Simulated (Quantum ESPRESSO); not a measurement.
# CrCl3: cost and accuracy of the plane-wave cutoff, part 3 of 3

Aim: see how far moments and order energies of CrCl3 move with the plane-wave cutoff, and what each rung costs.

Quantum ESPRESSO 7.5; LDA with U = 3.5 eV on Cr d (ortho-atomic projectors); plane waves with GBRV 1.5 LDA potentials, no spin-orbit coupling (settings of the first rung).

So far, largest spin moment in the atom's sphere (μB): step 2 (rung 1, start ferro ++) 2.88; step 6 (rung 3, start ferro ++) 2.82; step 7 (rung 3, start antiferro +-) 2.79; step 8 (rung 4, start ferro ++) 2.82; step 9 (rung 4, start antiferro +-) 2.79.

## 10. Rung 5, start ferro ++

pw.in

```
&CONTROL
  calculation = 'scf'
  prefix = 'pwscf'
  outdir = './tmp'
  pseudo_dir = './pseudo'
  disk_io = 'nowf'
  tprnfor = .true.
  tstress = .true.
/
&SYSTEM
  ibrav = 0
  celldm(1) = 8
  nat = 8
  ntyp = 2
  ecutwfc = 56
  ecutrho = 392
  nbnd = 50
  occupations = 'smearing'
  smearing = 'fd'
  degauss = 0.00734986
  nspin = 2
  starting_magnetization(1) = 0.2143
  starting_magnetization(2) = 0
/
&ELECTRONS
  conv_thr = 1.6d-08
  electron_maxstep = 150
  mixing_beta = 0.3
/
ATOMIC_SPECIES
Cr     51.9961 cr_lda_v1.5.uspp.F.UPF
Cl     35.4500 cl_lda_v1.4.uspp.F.UPF
CELL_PARAMETERS alat
   0.7081878643461    0.4088724541223    1.4082561263661
  -0.7081878643461    0.4088724541223    1.4082561263661
   0.0000000000000   -0.8177449082446    1.4082561263661
ATOMIC_POSITIONS crystal
Cr      0.3334694100    0.3334694100    0.3334694100
Cr      0.6665305900    0.6665305900    0.6665305900
Cl      0.7189922000    0.0743753200    0.4306540800
Cl      0.9256246800    0.5693459200    0.2810078000
Cl      0.0743753200    0.4306540800    0.7189922000
Cl      0.5693459200    0.2810078000    0.9256246800
Cl      0.2810078000    0.9256246800    0.5693459200
Cl      0.4306540800    0.7189922000    0.0743753200
K_POINTS automatic
4 4 4 0 0 0
HUBBARD {ortho-atomic}
U Cr-3d 3.5000
```

Command:

```console
OMP_NUM_THREADS=1 mpirun -n 4 pw.x -nk 4 -in pw.in > pw.out
```

What it wrote:

```text
     [... lines left out ...]
Program PWSCF v.7.5 starts
     [... lines left out ...]
     number of atoms/cell      =            8
     [... lines left out ...]
     number of electrons       =        70.00
     number of Kohn-Sham states=           50
     kinetic-energy cutoff     =      56.0000  Ry
     charge density cutoff     =     392.0000  Ry
     scf convergence threshold =      1.6E-08
     [... lines left out ...]
      6 Sym. Ops., with inversion, found
     [... lines left out ...]
     number of k points=    14  Fermi-Dirac smearing, width (Ry)=  0.0073
     [... lines left out ...]
     iteration # 13     ecut=    56.00 Ry     beta= 0.30
     [... lines left out ...]
     Magnetic moment per site  (integrated on atomic sphere of radius R)
     atom   1 (R=0.229)  charge= 11.7077  magn=  2.8232
     atom   2 (R=0.229)  charge= 11.7077  magn=  2.8232
     atom   3 (R=0.229)  charge=  5.0859  magn= -0.0549
     atom   4 (R=0.229)  charge=  5.0859  magn= -0.0549
     atom   5 (R=0.229)  charge=  5.0859  magn= -0.0549
     atom   6 (R=0.229)  charge=  5.0859  magn= -0.0549
     atom   7 (R=0.229)  charge=  5.0859  magn= -0.0549
     atom   8 (R=0.229)  charge=  5.0859  magn= -0.0549
     [... lines left out ...]
     Tr[ns(  1)] (up, down, total) =   3.74004  0.54815  4.28819
     [... lines left out ...]
     Tr[ns(  2)] (up, down, total) =   3.74004  0.54815  4.28819
     [... lines left out ...]
     the Fermi energy is     3.9102 ev
!    total energy              =    -551.03607964 Ry
     estimated scf accuracy    <          2.2E-09 Ry
     smearing contrib. (-TS)   =      -0.00000172 Ry
     [... lines left out ...]
     total magnetization       =     6.00 Bohr mag/cell
     absolute magnetization    =     6.99 Bohr mag/cell
     convergence has been achieved in  13 iterations
     [... lines left out ...]
     Total force =     0.019722     Total SCF correction =     0.000113
     [... lines left out ...]
          total   stress  (Ry/bohr**3)                   (kbar)     P=      -23.95
     [... lines left out ...]
```

It took 2.5 min on 4 MPI ranks of Arm Neoverse V1, shared host; peak memory 1.5 GiB; 10 min of CPU time.

Numbers from this step:

- magnetization: 6 μB
- final state: ferromagnetic
- largest moment: 2.823 μB

## 11. Rung 5, start antiferro +-

pw.in, as its differences from that of step 10:

```diff
@@ -13,6 +13,6 @@
   nat = 8
-  ntyp = 2
+  ntyp = 3
   ecutwfc = 56
   ecutrho = 392
-  nbnd = 50
+  nbnd = 47
   occupations = 'smearing'
@@ -22,3 +22,4 @@
   starting_magnetization(1) = 0.2143
-  starting_magnetization(2) = 0
+  starting_magnetization(2) = -0.2143
+  starting_magnetization(3) = 0
 /
@@ -30,3 +31,4 @@
 ATOMIC_SPECIES
-Cr     51.9961 cr_lda_v1.5.uspp.F.UPF
+Cr1    51.9961 cr_lda_v1.5.uspp.F.UPF
+Cr2    51.9961 cr_lda_v1.5.uspp.F.UPF
 Cl     35.4500 cl_lda_v1.4.uspp.F.UPF
@@ -37,4 +39,4 @@
 ATOMIC_POSITIONS crystal
-Cr      0.3334694100    0.3334694100    0.3334694100
-Cr      0.6665305900    0.6665305900    0.6665305900
+Cr1     0.3334694100    0.3334694100    0.3334694100
+Cr2     0.6665305900    0.6665305900    0.6665305900
 Cl      0.7189922000    0.0743753200    0.4306540800
@@ -48,2 +50,3 @@
 HUBBARD {ortho-atomic}
-U Cr-3d 3.5000
+U Cr1-3d 3.5000
+U Cr2-3d 3.5000
```

What it wrote:

```text
     [... lines left out ...]
Program PWSCF v.7.5 starts
     [... lines left out ...]
     number of atoms/cell      =            8
     [... lines left out ...]
     number of electrons       =        70.00
     number of Kohn-Sham states=           47
     kinetic-energy cutoff     =      56.0000  Ry
     charge density cutoff     =     392.0000  Ry
     scf convergence threshold =      1.6E-08
     [... lines left out ...]
      3 Sym. Ops. (no inversion) found
     [... lines left out ...]
     number of k points=    14  Fermi-Dirac smearing, width (Ry)=  0.0073
     [... lines left out ...]
     iteration # 13     ecut=    56.00 Ry     beta= 0.30
     [... lines left out ...]
     Magnetic moment per site  (integrated on atomic sphere of radius R)
     atom   1 (R=0.229)  charge= 11.7063  magn=  2.7934
     atom   2 (R=0.229)  charge= 11.7063  magn= -2.7934
     atom   3 (R=0.229)  charge=  5.0861  magn=  0.0001
     atom   4 (R=0.229)  charge=  5.0861  magn= -0.0001
     atom   5 (R=0.229)  charge=  5.0861  magn=  0.0001
     atom   6 (R=0.229)  charge=  5.0861  magn= -0.0001
     atom   7 (R=0.229)  charge=  5.0861  magn= -0.0001
     atom   8 (R=0.229)  charge=  5.0861  magn=  0.0001
     [... lines left out ...]
     Tr[ns(  1)] (up, down, total) =   3.72603  0.56137  4.28740
     [... lines left out ...]
     Tr[ns(  2)] (up, down, total) =   0.56137  3.72603  4.28740
     [... lines left out ...]
     the Fermi energy is     3.8730 ev
!    total energy              =    -551.03315545 Ry
     estimated scf accuracy    <       0.00000001 Ry
     smearing contrib. (-TS)   =      -0.00000122 Ry
     [... lines left out ...]
     total magnetization       =     0.00 Bohr mag/cell
     absolute magnetization    =     6.85 Bohr mag/cell
     convergence has been achieved in  13 iterations
     [... lines left out ...]
     Total force =     0.018550     Total SCF correction =     0.000158
     [... lines left out ...]
          total   stress  (Ry/bohr**3)                   (kbar)     P=      -24.08
     [... lines left out ...]
```

The job ended after 2.5 min (4 MPI ranks; peak memory 1.5 GiB).

This step gave:

- magnetization: 0 μB
- final state: antiferromagnetic
- largest moment: 2.793 μB

## 12. Side by side

Ladder, by row:

| rung | cutoff (eV) | state from the first start | state from the second start | second less first (meV a seeded atom) | moment, first (μB) | moment, second (μB) | CPU time (s) |
| --- | --- | --- | --- | --- | --- | --- | --- |
| 1 | 245 | ferromagnetic | antiferromagnetic | 13.46 | 2.877 | 2.848 | 223.1 |
| 2 | 327 | ferromagnetic | antiferromagnetic | 21.09 | 2.834 | 2.804 | 380.7 |
| 3 | 435 | ferromagnetic | antiferromagnetic | 19.93 | 2.824 | 2.794 | 543.4 |
| 4 | 544 | ferromagnetic | antiferromagnetic | 19.91 | 2.823 | 2.794 | 858.9 |
| 5 | 762 | ferromagnetic | antiferromagnetic | 19.89 | 2.823 | 2.793 | 1194 |

## 13. Outcome

```json
{
  "range of the largest moment, first start": "2.82 to 2.88 μB; second start 2.79 to 2.85 μB",
  "range of CPU time": "3.7 min to 20 min",
  "range of the energy difference": "13.5 to 21.1 meV a seeded atom",
  "first rung that agrees with the last (margins below)": "3"
}
```

What this shows: From rung 3 on the states are those of the last rung, the moments stay within 0.05 μB of it and the difference within 1 meV; rung 3 took 46 % of its CPU time. Energies are free energies at an electronic temperature of 1160 K, which lowers moments and differences where the moments are itinerant.

[Logs and program files are shortened in this print: banners, set-up blocks, solver, clock and traceback lines can be left out without a mark of their own.]

[Logs are printed without paths, hosts, clocks, repeated set-up lines and the standing remarks that a program may print on its own settings, such as how far it seeks lower states.]

[Hosts, paths, dates, database ids (printed as entryN), source tags and the programs' standing remarks are cut or masked in the printed files.]

[Where a cell is said to come from a database of computed structures, the database is the Materials Project.]
